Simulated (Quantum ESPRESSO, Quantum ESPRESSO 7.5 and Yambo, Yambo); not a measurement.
# Te2Mo (2H monolayer): G0W0 with Yambo, start to end

How does a plane-wave GW calculation on Te2Mo (2H monolayer) run from the first input to the gap?

Program: Quantum ESPRESSO 7.5 and Yambo 5.3.0. Level of theory: PBE and many-body steps on it, plane waves. Results are calculated unless marked as measured.

**Experimental background.**

- Gap 1.352 ± 0.003 eV: free-particle direct gap at K; magneto-absorption of Rydberg excitons; 4 K; monolayer (exfoliated monolayer encapsulated in hBN; kappa assumed 4.4) (“Revealing exciton masses and dielectric properties of monolayer semiconductors with high magnetic fields”, 2019, pmc:6744484).

- Gap 1.175 eV: optical gap, A:1s exciton energy at zero field; optical transmission; 4 K; monolayer (exfoliated monolayer encapsulated in hBN) (“Revealing exciton masses and dielectric properties of monolayer semiconductors with high magnetic fields”, 2019, pmc:6744484).

- Gap 1.9 eV: quasiparticle gap from dI/dV spectrum; scanning tunneling spectroscopy; 9 K; monolayer (MBE-grown monolayer on HOPG, 1H domain) on HOPG (“Electronic Janus lattice and kagome-like bands in coloring-triangular MoTe2 monolayers”, 2023, pmc:10562484).

- Gap 1.1 eV: direct optical gap (A exciton) from PL; photoluminescence; 300 K; monolayer (exfoliated monolayer on 90 nm SiO2/Si) on SiO2/Si (“Direct versus indirect band gap emission and exciton-exciton annihilation in atomically thin molybdenum ditelluride (MoTe2)”, 2016, arxiv:1602.03071).

This is a report of a sequence of runs, with most program output left out.

### 1. The structure

The cell holds 3 atoms: 1 Mo and 2 Te. Cell: a = 3.560 Å, b = 3.560 Å, c = 17.000 Å, α = 90.0°, β = 90.0°, γ = 120.0°. Vacuum lies along c.

The structure was relaxed with PBE. The runs that relaxed it are not among those shown. Spin-orbit coupling is left out unless a step names it.

### 2. Ground state

This step: Quantum ESPRESSO 7.5; DFT, PBE, plane waves, norm-conserving pseudopotentials.

The ground-state density comes first.

Contents of pw.in:

```
&control
  calculation = 'scf'
  prefix = 'x'
  outdir = 'o'
  pseudo_dir = 'pseudo'
/
&system
  ibrav = 0
  nat = 3
  ntyp = 2
  ecutwfc = 88.0
  nbnd = 36
  force_symmorphic = .true.
/
&electrons
  conv_thr = 1e-10
  electron_maxstep = 80
  mixing_beta = 0.5
/
ATOMIC_SPECIES
  Mo 95.95 Mo.upf
  Te 127.6 Te.upf
CELL_PARAMETERS angstrom
  3.5599692558 0.0000000001 0.0000000000
  -1.7799846279 3.0830238122 0.0000000000
  0.0000000000 0.0000000000 17.0000000000
ATOMIC_POSITIONS crystal
  Mo 0.3333333333 0.6666666667 0.5000000000
  Te 0.6666666667 0.3333333333 0.6065206776
  Te 0.6666666667 0.3333333333 0.3934793224
K_POINTS automatic
  12 12 1 0 0 0
```

On the command line:

```console
> OMP_NUM_THREADS=1 mpirun -n 4 pw.x -nk 4 -in pw.in > pw.out
```

The job ended after 70 s (4 MPI ranks of Arm Neoverse V2, shared host; peak memory 0.89 GiB; 4.7 min of CPU time).

Numbers from this step:

| Quantity | Value |
| --- | --- |
| total energy | -17178.5869 eV |
| gap | 1.071 eV |
| k of the valence top | 0.3333, 0.3333, 0 |
| k of the conduction bottom | 0.3333, 0.3333, 0 |
| least direct gap | 1.071 eV |

The gap is direct, at (0.333, 0.333, 0.000).

### 3. Bands along the symmetry lines

The cheap functional maps the bands first; the places of the edges decide which points the dearer methods must see.

Contents of pw.in:

```
&control
  calculation = 'bands'
  prefix = 'x'
  outdir = 'o'
  pseudo_dir = 'pseudo'
/
&system
  ibrav = 0
  nat = 3
  ntyp = 2
  ecutwfc = 88.0
  nbnd = 37
  force_symmorphic = .true.
/
&electrons
  conv_thr = 1e-9
  electron_maxstep = 80
  diago_full_acc = .true.
  diago_thr_init = 5e-6
/
ATOMIC_SPECIES
  Mo 95.95 Mo.upf
  Te 127.6 Te.upf
CELL_PARAMETERS angstrom
  3.5599692558 0.0000000001 0.0000000000
  -1.7799846279 3.0830238122 0.0000000000
  0.0000000000 0.0000000000 17.0000000000
ATOMIC_POSITIONS crystal
  Mo 0.3333333333 0.6666666667 0.5000000000
  Te 0.6666666667 0.3333333333 0.6065206776
  Te 0.6666666667 0.3333333333 0.3934793224
K_POINTS crystal
  25
  0.00000000 0.00000000 0.00000000 1
  0.06250000 0.00000000 0.00000000 1
  0.12500000 0.00000000 0.00000000 1
  0.18750000 0.00000000 0.00000000 1
  0.25000000 0.00000000 0.00000000 1
  0.31250000 0.00000000 0.00000000 1
  0.37500000 0.00000000 0.00000000 1
  0.43750000 0.00000000 0.00000000 1
  0.50000000 0.00000000 0.00000000 1
  0.47916667 0.04166667 0.00000000 1
  0.45833333 0.08333333 0.00000000 1
  0.43750000 0.12500000 0.00000000 1
  0.41666666 0.16666666 0.00000000 1
  0.39583333 0.20833333 0.00000000 1
  0.37500000 0.25000000 0.00000000 1
  0.35416666 0.29166666 0.00000000 1
  0.33333333 0.33333333 0.00000000 1
  0.29166666 0.29166666 0.00000000 1
  0.25000000 0.25000000 0.00000000 1
  0.20833333 0.20833333 0.00000000 1
  0.16666666 0.16666666 0.00000000 1
  0.12500000 0.12500000 0.00000000 1
  0.08333333 0.08333333 0.00000000 1
  0.04166667 0.04166667 0.00000000 1
  0.00000000 0.00000000 0.00000000 1
```

It took 16 s on 4 MPI ranks; peak memory 0.63 GiB; 64 s of CPU time.

Numbers from this step:

```yaml
gap: 1.071 eV
k_of_the_valence_top: 0.3333, 0.3333, 0
k_of_the_conduction_bottom: 0.3333, 0.3333, 0
least_direct_gap: 1.071 eV
```

The gap is 1.071 eV, as in the run before at this level.

Electronic bands along the path, in eV, zero at the top of the highest filled band:

```tsv
point	band 28	band 29	band 30	band 31	band 32	band 33	band 34	band 35
Γ	-1.63	-0.87	-0.87	-0.45	3.02	3.02	3.28	3.28
halfway	-1.66	-1.15	-1.02	-0.77	1.49	2.12	2.19	3.44
M	-2.26	-1.63	-0.73	-0.32	1.38	1.71	3.24	3.61
halfway	-2.64	-2.08	-1.61	-0.19	1.36	1.97	2.41	3.61
K	-2.91	-2.90	-1.73	0.00	1.07	1.87	2.48	3.97
halfway	-2.44	-1.46	-0.83	-0.57	1.30	1.80	1.94	3.39
Γ	-1.63	-0.87	-0.87	-0.45	3.02	3.02	3.28	3.28
```

### 4. Empty states on the mesh, 6×6×1 mesh, 118 bands

The sums over transitions need many empty states on a uniform mesh; this step solves for them.

Contents of pw.in:

```
&control
  calculation = 'nscf'
  prefix = 'x'
  outdir = 'o'
  pseudo_dir = 'pseudo'
/
&system
  ibrav = 0
  nat = 3
  ntyp = 2
  ecutwfc = 88.0
  nbnd = 118
  force_symmorphic = .true.
/
&electrons
  conv_thr = 1e-9
  electron_maxstep = 80
  diago_full_acc = .true.
  diago_thr_init = 5e-6
/
ATOMIC_SPECIES
  Mo 95.95 Mo.upf
  Te 127.6 Te.upf
CELL_PARAMETERS angstrom
  3.5599692558 0.0000000001 0.0000000000
  -1.7799846279 3.0830238122 0.0000000000
  0.0000000000 0.0000000000 17.0000000000
ATOMIC_POSITIONS crystal
  Mo 0.3333333333 0.6666666667 0.5000000000
  Te 0.6666666667 0.3333333333 0.6065206776
  Te 0.6666666667 0.3333333333 0.3934793224
K_POINTS automatic
  6 6 1 0 0 0
```

Run time: 48 s. Hardware: 4 MPI ranks; peak memory 1.1 GiB.

This step gave:

```
gap                                                           : 1.071 eV
k of the valence top                                          : 0.3333, 0.3333, 0
k of the conduction bottom                                    : 0.3333, 0.3333, 0
least direct gap                                              : 1.071 eV
k points computed                                             : 7
lowest point of the top converged band, above the valence top : 32.00 eV
```

On this mesh the gap is 1.071 eV.

### 5. Conversion and set-up

This step: Yambo 5.3.0; conversion and set-up on PBE, plane waves, norm-conserving pseudopotentials.

The states are converted to the many-body program's format and the q mesh is built.

On the command line:

```console
> (cd o/x.save; p2y > p2y.log; mv SAVE ../..); yambo > setup.log
```

### 6. Screening and self-energy, 6×6×1 mesh, 118 bands, screening to 108.8 eV

G0W0 replaces the xc potential by the self-energy, built once from these orbitals. Only a window of levels is corrected, while the sums run over the empty bands that the input names.

This step: G0W0 on PBE, plane waves, norm-conserving pseudopotentials.

Contents of gw1.in:

```
HF_and_locXC
gw0
dyson
ppa
em1d
rim_cut
rim_w
RandQpts= 3000000
RandGvec= 100 RL
CUTGeo= "slab z"
RandGvecW= 9 RL
EXXRLvcs= 88 Ry
VXCRLvcs= 352 Ry
Chimod= "HARTREE"
% BndsRnXp
 1 | 118 |
%
NGsBlkXp= 8 Ry
% LongDrXp
 1 | 1 | 0 |
%
% GbndRnge
 1 | 118 |
%
DysSolver= "n"
ExtendOut
PPAPntXp= 27.21138 eV
% QPkrange
 7 | 7 | 30 | 33 |
 1 | 1 | 30 | 33 |
%
```

On the command line:

```console
> OMP_NUM_THREADS=2 mpirun -n 2 yambo -F gw1.in -J gw1 -C gw1 > gw1.log
```

Numbers from this step:

- G0W0 gap on the points computed: 1.747 eV
- starting gap on the mesh: 1.071 eV
- k of the valence top: 0.3333, 0.3333, 0
- k of the conduction bottom: 0.3333, 0.3333, 0
- least direct G0W0 gap on the computed points: 1.747 eV
- Z at the valence top: 0.7210
- Z at the conduction bottom: 0.7147

The gap on the mesh goes from 1.07 eV to 1.75 eV, a correction of +0.68 eV.

Limits: finite bands, cutoff and mesh; no spin-orbit coupling. v1 is the top filled band, c1 the lowest empty one. Levels before and after the correction, in eV, zero at the valence-band top of each column:

```tsv
	conduction bottom	valence top
Kohn-Sham	1.07	0.00
G0W0	1.75	0.00
```

```tsv
	level	energy (eV)
Kohn-Sham	(0.333 0.333 0) v2	-1.727
Kohn-Sham	(0.333 0.333 0) v1	0.000
Kohn-Sham	(0.333 0.333 0) c1	1.071
Kohn-Sham	(0.333 0.333 0) c2	1.871
G0W0	(0.333 0.333 0) v2	-2.124
G0W0	(0.333 0.333 0) v1	0.000
G0W0	(0.333 0.333 0) c1	1.746
G0W0	(0.333 0.333 0) c2	2.434
```

### 7. Where the time went

Times are wall times on the hardware named with each run, good to a factor of about two.

```tsv
step	time	memory (GiB)
ground state	70 s	0.89
bands along the symmetry lines	16 s	0.63
empty states on the mesh	48 s	1.1
```

### 8. Outcome

- PBE gap: 1.07 eV, direct
- G0W0 gap on the mesh: 1.75 eV
- GW settings: 6×6×1 mesh, 118 bands, screening to 108.8 eV, Godby-Needs plasmon pole
- known limits: not at the basis limit; no spin-orbit coupling

G0W0 moves the gap on the mesh from 1.07 eV to 1.75 eV (+0.68 eV), with Z of 0.72 and 0.71 at the edges. Only 2 of the mesh's irreducible points were corrected, so a valley elsewhere could overtake. The dearest step here is «screening and self-energy». Against experiment, by G0W0@PBE: the direct gap of 1.75 eV lies +0.39 eV from the measured 1.352 ± 0.003 eV (electronic, 4 K, encapsulated, 2019); the direct gap of 1.75 eV lies +0.57 eV from the measured 1.175 eV (exciton, 4 K, encapsulated, 2019); the gap of 1.75 eV lies −0.15 eV from the measured 1.9 eV (electronic, 9 K, on HOPG, 2023); the direct gap of 1.75 eV lies +0.65 eV from the measured 1.1 eV (exciton, 300 K, on SiO2/Si, 2016). An exciton line or allowed optical edge lies below the quasiparticle gap by the binding energy; a forbidden edge can push the onset above it. The computed sheet is free-standing; a substrate or cover screens it further and lowers both gap and binding, while the exciton line moves little. The calculation has static nuclei and no excitons; a measured gap holds zero-point and thermal motion, which mostly lowers it. With atoms this heavy the missing spin-orbit coupling can matter too. Bands and cutoff are finite, so the gap is not at the basis limit. The miss can reach some tenths of an eV and take either sign; the mesh is an error of its own. In the G0W0 run levels were corrected at 2 k points alone, so a gap called «on the mesh» is the least over those, and an edge elsewhere would be missed.

[Paths, hosts, dates, memory and timing lines, banners, echoed tables and standing remarks are left out of the program output.]

[Logs are printed without paths, hosts, clocks, repeated set-up lines and the standing remarks that a program may print on its own settings, such as how far it seeks lower states.]

[Runs of the session that timed out or met a known fault of the program may be left out.]

[Hosts, paths, dates, database ids (printed as entryN), source tags and the programs' standing remarks are cut or masked in the printed files.]
